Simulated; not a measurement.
System: EuO (Fm-3m), space group Fm-3m.

```
Eu O
1.0
     0.00000    2.53019    2.53019
     2.53019    0.00000    2.53019
     2.53019    2.53019    0.00000
Eu O
1 1
Direct
  0.00000 0.00000 0.00000
  0.50000 0.50000 0.50000
```

Level of theory: DFT PBE, scalar-relativistic, plane waves, PAW; PAW set soft_1. Run with cutoff 420 eV, 8×8×8 k-mesh, Gaussian occupations, smearing width 0.15 eV, collinear spin, 12×12×12 scattering mesh, 2×2×2 q-mesh, PAW set soft 1, starting moments -7.23 0 μB. The run is spin-polarised. The crystal may be a metal at this level alone. The resistivity is not converged: the component that moves most changes by 15 % between the two finest meshes at 300 K.

Phonon-limited, linearised Boltzmann equation on a 12x12x12 mesh.

**Question.** Predict the resistivity against temperature.

Above the Debye range the phonon population grows as T, and so does the scattering: the resistivity is close to linear in T. The resistivity, along x is 30.2 μΩ cm at 300 K.

The resistivity, along x by temperature:

```tsv
temperature (K)	resistivity, along x (μΩ cm)
20	0.0481
50	0.978
77	2.98
100	5.53
150	12.1
200	18.6
300	30.2
400	40.5
600	58.8
800	74.9
```

Measured cost: 90 s on 8 threads of Arm Neoverse N1, shared host (DFPT phonons and electron-phonon coupling, PBE, spin-polarised, EuO, 2 atoms, k-mesh 8×8×8, cutoff 420 eV, q-mesh 2×2×2, dense mesh 12×12×12).

[Logs are printed without paths, hosts, clocks, repeated set-up lines and the standing remarks that a program may print on its own settings, such as how far it seeks lower states.]

[Hosts, paths, dates, database ids (printed as entryN), source tags and the programs' standing remarks are cut or masked in the printed files.]
